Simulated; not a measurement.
# Polarisability and absorbance of two-dimensional TiSe2 (model structure), part 2 of 2

Aim: how much light one layer of TiSe2 (model structure) absorbs, and at which energies. The structure is a model built here, which may or may not match a known phase.

DFT, PBE, plane-wave PAW, default files, scalar-relativistic, independent-particle optical response without local fields.

So far: Set-up; Relaxation.

## 3. Ground state and bands

First the ground state: is it a metal or has it a gap?

This step: DFT, PBE, plane-wave PAW, default files, scalar-relativistic, ground state.

The cell differs from the one that the last finished run ended in (c 30.260 → 18.240 Å).

Input file input.yaml:

```yaml
crystal:
  lattice:
    - [3.4925349144, 1.12e-08, 0.0]
    - [5.2388023618, 3.0246239763, 0.0]
    - [0.0, 0.0, 18.24]
  atoms:
    - { symbol: Se, position: [0.0, 0.3333333333, 0.4112172899] }
    - { symbol: Se, position: [0.0, 0.3333333333, 0.5887827101] }
    - { symbol: Ti, position: [0.0, 0.0, 0.5] }
kpoints:
  mp_grid: { grid: [15, 15, 1] }
  band_path:
    path:
      - [0.0, 0.0, 0.0]
      - [0.0, -0.5, 0.0]
      - [0.33333333, 0.0, 0.0]
      - [0.0, 0.0, 0.0]
    npoints: 20
scf:
  occupations: { method: fermi_dirac, width: 0.05 }
  n_extra_bands: 7
hamiltonian:
  xc: pbe
  pseudopotentials: { kind: paw }
output:
  forces: true
  stress: true
  populations: true
  write_bands: true
  write_density: true
  write_potential: true
  elf: true
  volumetric_format: npy
```

Started as:

```bash
$ dft run input.yaml --threads 4 --pin off --max-ram 8192MiB --backend cpu --events-out ev --progress --plain --runs-dir out
```

Numbers of over 12 decimals in the logs are rounded to 6 here.

Output:

```text
[...]
Crystal: 3 atoms, lattice volume = 192.680 Å³
Basis set: ecut = 420 eV, 3727 PW (Γ), exchange–correlation on 48×90×250 points (8 copies of the dense FFT grid, shifted against one another)
Bands: 29, of which v1, the nominal top of the filled ones, is band 22 counted from 1 (21 counted from 0)
Symmetry: 12 space group operations
[...]
k-points: 27 of 225 (time reversal used)
[...]
SCF iter   1: F=—  HF=-13440.834580 eV  |F-HF|=—  |Δ(HF+E_count)|=         —  Δρ=3.76e-3  dr2=4.91e-2  ethr=1.77e-3  ⟨swp⟩=7.6  Hψ=3722  notcnv=0  defer=10
[...]
SCF iter   8: F=-13440.834501 eV  HF=-13440.834501 eV  |F-HF|=2.76e-8  |Δ(HF+E_count)|=   4.26e-8  Δρ=3.34e-6  dr2=3.73e-8  ethr=2.27e-10  ⟨swp⟩=17.0  Hψ=5613  notcnv=0
SCF 1 converged in 8 iterations: F = -13440.834501 eV  dr2 = 3.73e-8
[...]
NSCF: frozen V_eff on 61 k-points
SCF converged after 8 iterations
Free energy (F): -13440.834501 eV
[...]
Internal energy: -13440.834167 eV  (E = F + TS)
E sigma→0 (E₀):  -13440.834334 eV
Entropy (-TS):   -0.000334 eV (-0.111 meV/atom)
Fermi energy:    -0.762080 eV
[...]
--- Forces (eV/Å), atoms counted from 1 ---
  atom   1  Se     0.00000000     0.00000000     0.00033145
  atom   2  Se     0.00000000     0.00000000    -0.00033145
  atom   3  Ti     0.00000000    -0.00000000    -0.00000000
  max |Σ_I F_I| component: 6.94e-17 eV/Å
--- Stress (GPa, compression-positive) ---
        0.002020      -0.000000      -0.000000
       -0.000000       0.002020      -0.000000
       -0.000000      -0.000000      -0.000848
  P = ⅓ Tr σ = 0.0011 GPa (0.011 kbar)
--- Band table (eV; the first three rows and the last of 27) ---
  k-point 0: bands = [... 18 lower, -1.9261, -1.6390, -1.0653, -1.0653, 0.4179, 2.0573, 2.0573, 2.2431, ... 3 higher]
  k-point 1: bands = [... 18 lower, -1.9003, -1.7337, -1.1467, -1.0776, 0.3816, 1.9214, 2.0748, 2.1234, ... 3 higher]
  k-point 2: bands = [... 18 lower, -2.0060, -1.8278, -1.3568, -1.1578, 0.2532, 1.7233, 1.7979, 1.9896, ... 3 higher]
  k-point 26: bands = [... 18 lower, -4.0577, -3.4467, -3.0634, -1.5999, 0.1594, 1.0347, 1.9968, 2.1888, ... 3 higher]
--- Löwdin populations: 3 sites ---
  site symbol       q [e]
     0     Se     16.2908
     1     Se     16.2908
     2     Ti     11.2528
  spilling = 0.003761 (of n_electrons = 44.000000)
```

Run time: 5.4 s. Hardware: 4 threads of AMD EPYC 7R13 (Zen 3), shared host; peak memory 0.69 GiB; 20 s of CPU time.

This step gave:

| Quantity | Value |
| --- | --- |
| free energy | -13440.8345 eV |
| Fermi energy | -0.7621 eV |
| gap by band count | 0.5990 eV |
| electrons | 44 |
| symmetry operations | 12 |
| gap on the path | 0.5990 eV |
| least direct gap on the path | 0.9322 eV |

There is a gap, 0.60 eV on the path, so no carriers' term is needed.

Electronic bands along the path, in eV, zero at the Fermi level; v1 is the highest filled band, c1 the lowest empty one:

```
  point     v4     v3     v2     v1    c1    c2    c3    c4
      Γ  -1.16  -0.88  -0.30  -0.30  1.18  2.82  2.82  3.00
halfway  -2.13  -1.07  -0.87  -0.62  0.59  2.35  2.35  2.61
      M  -2.86  -1.62  -0.74  -0.61  0.32  1.99  2.31  3.42
halfway  -2.80  -1.98  -1.85  -0.77  0.67  2.01  2.44  3.15
      K  -3.30  -2.69  -2.30  -0.84  0.92  1.80  2.76  2.95
halfway  -2.31  -1.60  -1.18  -0.43  0.54  2.15  2.38  2.48
      Γ  -1.16  -0.88  -0.30  -0.30  1.18  2.82  2.82  3.00
```

Valence density in the cb plane at fractional x = 0.000, with atoms of Se and Ti within 0.2 Å of it. It is the smooth field of the valence electrons, not physical close to the nuclei.

Ten steps, logarithmic in the rise over the least value, from '0' (0 e/Å³) to '9' (27 e/Å³), each cell a mean:
```
00000000000000000001367510000000000000000000
00000000000000000001134210000000000000000000
00000000000000000000000000000000000000000000
00000000000000000000000000000000000000000000
00000000000000000000000000000000000000000000
00000000000000000000000000000000000000000000
00000000000000001111100111110000000000000000
00000000000000012443211124431000000000000000
00000000000000013896211248952000000000000000
00000000000000014897211249962000000000000000
00000000000000012454211135531000000000000000
00000000000000001222222222210000000000000000
00000000000000000011256411100000000000000000
00000000000000000001477620000000000000000000
```
Atoms in or near the plane, at fractional coordinates: Se at (0.41, 0.33), Se at (0.59, 0.33), Ti at (0.50, 0.00).

ELF in the cb plane at fractional x = 0.000, with atoms of Se and Ti within 0.2 Å of it. It is the smooth field of the valence electrons, not physical close to the nuclei.

Ten even steps from '0' (0.00) to '9' (0.87), each cell a mean:
```
00000000000000000010464610100000000000000000
00000000000000000111145311100000000000000000
00000000000000000011100011100000000000000000
00000000000000000001100111000000000000000000
00000000000000000000100110000000000000000000
00000000000000001223211232211000000000000000
00000000000001356777632577776420000000000000
00000000000014789888743688899852000000000000
00000000000025899636742674489974100000000000
00000000000026899526742673389974100000000000
00000000000014799878832688899863100000000000
00000000000001468888521378887520000000000000
00000000000000013443365524432100000000000000
00000000000000000010441510100000000000000000
```
Atoms in or near the plane, at fractional coordinates: Se at (0.41, 0.33), Se at (0.59, 0.33), Ti at (0.50, 0.00).

## 4. Spectrum

With the density converged, the vertical transitions are summed over the zone.

This step: DFT, PBE, plane-wave PAW, default files, scalar-relativistic, independent-particle optical response without local fields.

input.yaml, the sections that differ from step 3:

```yaml
kpoints:
  mp_grid: { grid: [15, 15, 1] }
scf:
  occupations: { method: fixed }
output:
  optics:
    e_range: [0, 15]
    de: 0.05
    sigma: 0.1
    nscf_kmesh: { grid: [27, 27, 1] }
    bands: { spectra_wanted_up_to: 15 }
# crystal, hamiltonian: as in step 3
```

Output:

```text
[...]
Crystal: 3 atoms, lattice volume = 192.680 Å³
Basis set: ecut = 420 eV, 3727 PW (Γ)
Bands: 27, of which v1, the nominal top of the filled ones, is band 22 counted from 1 (21 counted from 0)
Symmetry: 12 space group operations
[...]
k-points: 27 of 225 (time reversal used)
[...]
SCF iter   1: F=—  HF=-13440.835131 eV  |F-HF|=—  |Δ(HF+E_count)|=         —  Δρ=3.76e-3  dr2=4.76e-2  ethr=1.77e-3  ⟨swp⟩=5.0  Hψ=2802  notcnv=0  defer=64
[...]
SCF iter  10: F=-13440.834570 eV  HF=-13440.834570 eV  |F-HF|=1.46e-11  |Δ(HF+E_count)|=  2.95e-10  Δρ=5.71e-8  dr2=6.53e-12  ethr=1.00e-12  ⟨swp⟩=8.9  Hψ=3226  notcnv=0
SCF 1 converged in 10 iterations: F = -13440.834570 eV  dr2 = 6.53e-12
[...]
output.optics: what the bands over the 62 summed would add to eps1, eps2 and the energy-loss function is held between a lower and an upper bound (8 Lanczos steps). eps1, eps2 and their loss function (loss_summed_bands) are given on every row as the summed bands alone make them. Along an axis, on a row where the two bounds hold the loss function to about 1 % of the greater of itself and 0.5 % of |1/eps|, its cell (loss_completed) is given, with the completed eps1 and eps2 that it is formed of (a cell that is left empty reads nan in the table and null in the record). The two bounds hold it so along every axis on all 301 rows up to 15.000 eV. [rest of the remark cut]
SCF converged after 10 iterations
Free energy (F): -13440.834570 eV
[...]
Internal energy: -13440.834570 eV  (E = F + TS)
E sigma→0 (E₀):  -13440.834570 eV
Fermi energy:    -1.065418 eV
[...]
--- Band table (eV; the first three rows and the last of 27) ---
  k-point 0: bands = [... 18 lower, -1.9262, -1.6390, -1.0654, -1.0654, 0.4178, 2.0572, 2.0572, 2.2429, ... 1 higher]
  k-point 1: bands = [... 18 lower, -1.9005, -1.7337, -1.1468, -1.0777, 0.3815, 1.9213, 2.0746, 2.1233, ... 1 higher]
  k-point 2: bands = [... 18 lower, -2.0061, -1.8280, -1.3570, -1.1578, 0.2530, 1.7232, 1.7978, 1.9894, ... 1 higher]
  k-point 26: bands = [... 18 lower, -4.0578, -3.4467, -3.0635, -1.5999, 0.1592, 1.0346, 1.9966, 2.1886, ... 1 higher]
```

The job ended after 50 s (4 threads; peak memory 1.7 GiB).

Numbers from this step:

```
static polarisability along x                         : 8.562 Å
onset (0.5 % absorbance, or the direct gap if higher) : 0.9323 eV
strongest absorbance peak                             : 3.479 eV
peak absorbance                                       : 21.13 %
least direct gap on the mesh                          : 0.9323 eV
bands summed                                          : 62
spectra valid up to                                   : 20.50 eV
program's estimate of the k-sum error in Im epsilon   : 0.07 %
electrons in the f-sum                                : 19.20
```

The absorbance of the free sheet, E ∥ x or y has structure finer than the step of the table below, so its rows give means over 0.5 eV, whole bins alone (the curve runs from 0 to 15 eV). Peaks (eV: height): 1.00: 8.76, 3.50: 21.1, 5.10: 14.7, 7.10: 5.84, 8.65: 16.3, 9.15: 14.6, 11.35: 13.1.

The absorbance of the free sheet, E ∥ x or y by photon energy; means over each step:

```csv
photon energy (eV),"absorbance of the free sheet, E ∥ x or y (%)"
0.5,0.00506
1.0,5.35
1.5,4.38
2.0,1.83
2.5,2.67
3.0,16.4
3.5,19.7
4.0,13.3
4.5,11.0
5.0,13.0
5.5,5.55
6.0,3.27
6.5,3.62
7.0,4.31
7.5,3.83
8.0,9.77
8.5,13.5
9.0,13.5
9.5,13.7
10.0,13.4
10.5,9.51
11.0,8.88
11.5,12.2
12.0,7.89
12.5,7.98
13.0,6.64
13.5,6.31
14.0,5.47
14.5,6.08
```

The Im polarisability per area, E ∥ x or y has structure finer than the step of the table below, so its rows give means over 0.5 eV, whole bins alone (the curve runs from 0 to 15 eV). Peaks (eV: height): 1.00: 15.1, 3.45: 12.3, 5.10: 5.36, 8.65: 3.57.

Im polarisability per area, E ∥ x or y against photon energy; means over each step:

| photon energy (eV) | Im polarisability per area, E ∥ x or y (Å) |
| --- | --- |
| 0.5 | 0.0108 |
| 1.0 | 8.70 |
| 1.5 | 4.85 |
| 2.0 | 1.53 |
| 2.5 | 1.73 |
| 3.0 | 10.4 |
| 3.5 | 11.2 |
| 4.0 | 6.09 |
| 4.5 | 4.37 |
| 5.0 | 4.71 |
| 5.5 | 1.72 |
| 6.0 | 0.886 |
| 6.5 | 0.909 |
| 7.0 | 1.01 |
| 7.5 | 0.837 |
| 8.0 | 2.14 |
| 8.5 | 2.93 |
| 9.0 | 2.75 |
| 9.5 | 2.65 |
| 10.0 | 2.45 |
| 10.5 | 1.59 |
| 11.0 | 1.40 |
| 11.5 | 1.91 |
| 12.0 | 1.13 |
| 12.5 | 1.09 |
| 13.0 | 0.863 |
| 13.5 | 0.787 |
| 14.0 | 0.651 |
| 14.5 | 0.703 |

Re polarisability per area, E ∥ x or y against photon energy:

photon energy (eV), Re polarisability per area, E ∥ x or y (Å) and a bar from the least value:
```
      0.0        8.6 ###########################
      0.5        9.7 #############################
      1.0        9.9 ##############################
      1.5        3.4 ###############
      2.0        3.4 ###############
      2.5        8.7 ###########################
      3.0        7.5 ########################
      3.5        0.0 #######
      4.0       -2.3 #
      4.5       -2.7 
      5.0       -1.3 ####
      5.5       -2.9 
      6.0       -1.2 ####
      6.5       -0.5 ######
      7.0        0.4 ########
      7.5        0.8 #########
      8.0        0.8 #########
      8.5        1.2 ##########
      9.0        0.0 #######
      9.5       -0.6 #####
     10.0       -1.0 ####
     10.5       -1.5 ###
     11.0       -0.7 #####
     11.5       -1.1 ####
     12.0       -1.4 ###
     12.5       -1.0 ####
     13.0       -1.2 ####
     13.5       -1.1 ####
     14.0       -0.9 #####
     14.5       -1.0 ####
     15.0       -0.8 #####
```

## 5. Static response with local fields

Perturbation theory gives the static response with local fields and the functional's kernel, and it needs no empty bands.

This step: DFT, PBE, plane-wave PAW, default files, scalar-relativistic, static field response by perturbation theory with local fields.

input.yaml, the sections that differ from step 4:

```yaml
crystal:
  lattice:
    - [3.4925349144, 1.12e-08, 0.0]
    - [5.2388023618, 3.0246239763, 0.0]
    - [0.0, 0.0, 18.24]
  atoms:
    - { symbol: Se, position: [0.0, 0.3333333333, 0.4112172899] }
    - { symbol: Se, position: [0.0, 0.3333333333, 0.5887827101] }
    - { symbol: Ti, position: [0.0, 0.0, 0.5] }
  periodic: [true, true, false]
dielectric: {}
# kpoints, scf, hamiltonian: as in step 4
# output: removed
```

Output:

```text
[...]
Warning: crystal.symmetry: narrowed to the stabiliser of the run's FFT grids — unitary ops 12 → 6. A dielectric: run reduces its k-points by its symmetry operations and, unless it solves one direction alone, fills in the field directions that it does not solve by them, which is exact only for operations that map its FFT grids onto themselves: under any other, a row that it fills in would bear another direction's share of the grids' error, or an atom's Born charges a like atom's. Excluded: 6 operations. The run can therefore solve more perturbations, solve them on more k-points, or both, and cost more. [rest of the remark cut]
[...]
Crystal: 3 atoms, lattice volume = 319.840 Å³
Basis set: ecut = 420 eV, 6227 PW (Γ), exchange–correlation on 48×144×432 points (8 copies of the dense FFT grid, shifted against one another)
Bands: 27, of which v1, the nominal top of the filled ones, is band 22 counted from 1 (21 counted from 0)
Symmetry: 12 space group operations
k-points: 64 of 225 (irreducible under 2 space group operations, time reversal used)
[...]
SCF iter   1: F=—  HF=-13440.839532 eV  |F-HF|=—  |Δ(HF+E_count)|=         —  Δρ=2.89e-3  dr2=4.39e-2  ethr=1.77e-3  ⟨swp⟩=6.1  Hψ=7171  notcnv=0  defer=166
[...]
SCF iter  10: F=-13440.834456 eV  HF=-13440.834456 eV  |F-HF|=5.11e-10  |Δ(HF+E_count)|=   1.31e-9  Δρ=5.90e-8  dr2=1.14e-11  ethr=1.00e-12  ⟨swp⟩=14.5  Hψ=7666  notcnv=0
SCF 1 converged in 10 iterations: F = -13440.834456 eV  dr2 = 1.14e-11
[...]
DFPT response loops at Γ: preconditioner auto → none (the input reference at scf.mixing.eps_inf says where Resta's filter doesn't serve); β = 0.50; Broyden in place of MSR1
── the response to a field inside a basis, on 16×16×1 k-points: an SCF that follows is theirs, and a resumed run solves both again ──
Bands: 23, of which v1, the nominal top of the filled ones, is band 22 counted from 1 (21 counted from 0)
k-points: 72 of 256 (irreducible under 2 space group operations, time reversal used)
[...]
Eigensolver: Dense (72 Hₖ)
SCF iter   1: F=—  HF=-13440.825889 eV  |F-HF|=—  |Δ(HF+E_count)|=         —  Δρ=5.95e-5  dr2=2.85e-6  ethr=1.00e-1
[...]
SCF iter   3: F=-13440.825893 eV  HF=-13440.825893 eV  |F-HF|=2.47e-8  |Δ(HF+E_count)|=   1.19e-6  Δρ=3.81e-6  dr2=6.30e-8  ethr=1.72e-9
SCF 1 converged in 3 iterations: F = -13440.825893 eV  dr2 = 6.30e-8
[...]
SCF converged after 10 iterations
Free energy (F): -13440.834456 eV
[...]
Internal energy: -13440.834456 eV  (E = F + TS)
E sigma→0 (E₀):  -13440.834456 eV
Fermi energy:    -6.168379 eV
[...]
--- Band table (eV; the first three rows and the last of 64) ---
  k-point 0: bands = [... 18 lower, -7.0292, -6.7420, -6.1684, -6.1684, -4.6851, -3.0458, -3.0458, -2.8600, ... 1 higher]
  k-point 1: bands = [... 18 lower, -7.0034, -6.8367, -6.2498, -6.1807, -4.7215, -3.1816, -3.0283, -2.9797, ... 1 higher]
  k-point 2: bands = [... 18 lower, -7.1090, -6.9309, -6.4599, -6.2608, -4.8499, -3.3798, -3.3052, -3.1135, ... 1 higher]
  k-point 63: bands = [... 18 lower, -8.7842, -7.8457, -7.7243, -6.5130, -5.2959, -3.6977, -3.5736, -3.0431, ... 1 higher]
--- Dielectric response (ions clamped): 3 representative field directions + reference, inside a basis on a mesh of 256 k-points (Σ response iterations 15) ---
  ε∞ (high-frequency dielectric tensor):
        4.373868     0.000000     0.000000
        0.000000     4.373868     0.000000
        0.000000     0.000000     1.182771
  α∞ (the layer's polarisability for a field applied outside it; Å, Gaussian; ε∞ is over the cell's 30.278 Å):
        8.129044     0.000000     0.000000
        0.000000     8.129044     0.000000
        0.000000     0.000000     0.440372
  Born effective charges Z* (e; rows j = field, columns β = displacement):
    site 0:
        -2.22217   -0.00000    0.00000
        -0.00000   -2.22217   -0.00000
         0.00000   -0.00000   -0.12238
    site 1:
        -2.22217   -0.00000   -0.00000
        -0.00000   -2.22217    0.00000
         0.00000    0.00000   -0.12238
    site 2:
         4.44433    0.00000    0.00000
         0.00000    4.44433    0.00000
        -0.00000    0.00000    0.24476
  Z* charge neutrality: 3.121e-3 e pre-enforcement
  solved inside a basis spanned on kpoints, on 16×16×1 k-points, its susceptibility summed on 20×16×1: ε∞ is read to err by 1.9e-2, Z* by 4.0e-2 e (field_mesh: kpoints solves on kpoints); Z* is corrected for what the basis lacks
```

Elapsed: 1.8 min, on 4 threads; peak memory 2.8 GiB.

Numbers from this step:

```
static polarisability along x : 8.129 Å
```

Polarisability per area with local fields (Å):

```
8.13 0.00 0.00
0.00 8.13 0.00
0.00 0.00 0.44
```

Diagonal elements. Born, by row:

| atom | Z*xx (e) | Z*yy (e) | Z*zz (e) |
| --- | --- | --- | --- |
| Se1 | -2.222 | -2.222 | -0.122 |
| Se2 | -2.222 | -2.222 | -0.122 |
| Ti3 | 4.444 | 4.444 | 0.245 |

The principal values of the polarisability per area with local fields are 0.44, 8.13 and 8.13 Å.

## 6. Summary of results

```yaml
gap_on_the_path: 0.599 eV
least_direct_gap_on_the_path: 0.932 eV
static_polarisability_along_x: 8.56 Å
onset_0p5_absorbance_or_the_direct_gap_if_higher: 0.932 eV
strongest_absorbance_peak: 3.48 eV
peak_absorbance: 21.1 %
static_polarisability_along_x_static_response_with_local_fields: 8.13 Å
```

In words: At this level (PBE, independent particles) the TiSe2 sheet has a static in-plane polarisability of 8.56 Å (8.13 Å with local fields) and absorbs 0.8 % of green light at normal incidence. The gap is indirect (0.60 eV), so absorption without phonons can begin only at the direct gap of 0.93 eV. Lines 0.1 eV wide carry a tail of absorption under the direct gap, past the threshold already at 0.80 eV. In the base run the highest peak of the absorbance is 21.1 % of normally incident light, at 3.48 eV (E ∥ x, up to 15 eV). With local fields and the functional's kernel the static response is 8.13 against 8.56 for independent particles (-5 %). In the base spectrum excitons and phonon-assisted transitions are missing, and so are local fields; PBE gaps are as a rule too small, which pulls the onset down and the polarisability up. In the base run ε includes the program's bounded estimate of what the bands above those summed add. In the base run the cell is 18.2 Å high, and the in-plane polarisability is (ε − 1) times that height over 4π; a run in another cell uses its own height. Besides steps told in other documents, this task had 1 step that the program refused or didn't finish and 1 step that ran out of time; those not told in a step above aren't shown.

[Logs are printed without paths, hosts, clocks, repeated set-up lines and the standing remarks that a program may print on its own settings, such as how far it seeks lower states.]

[Hosts, paths, dates, database ids (printed as entryN), source tags and the programs' standing remarks are cut or masked in the printed files.]
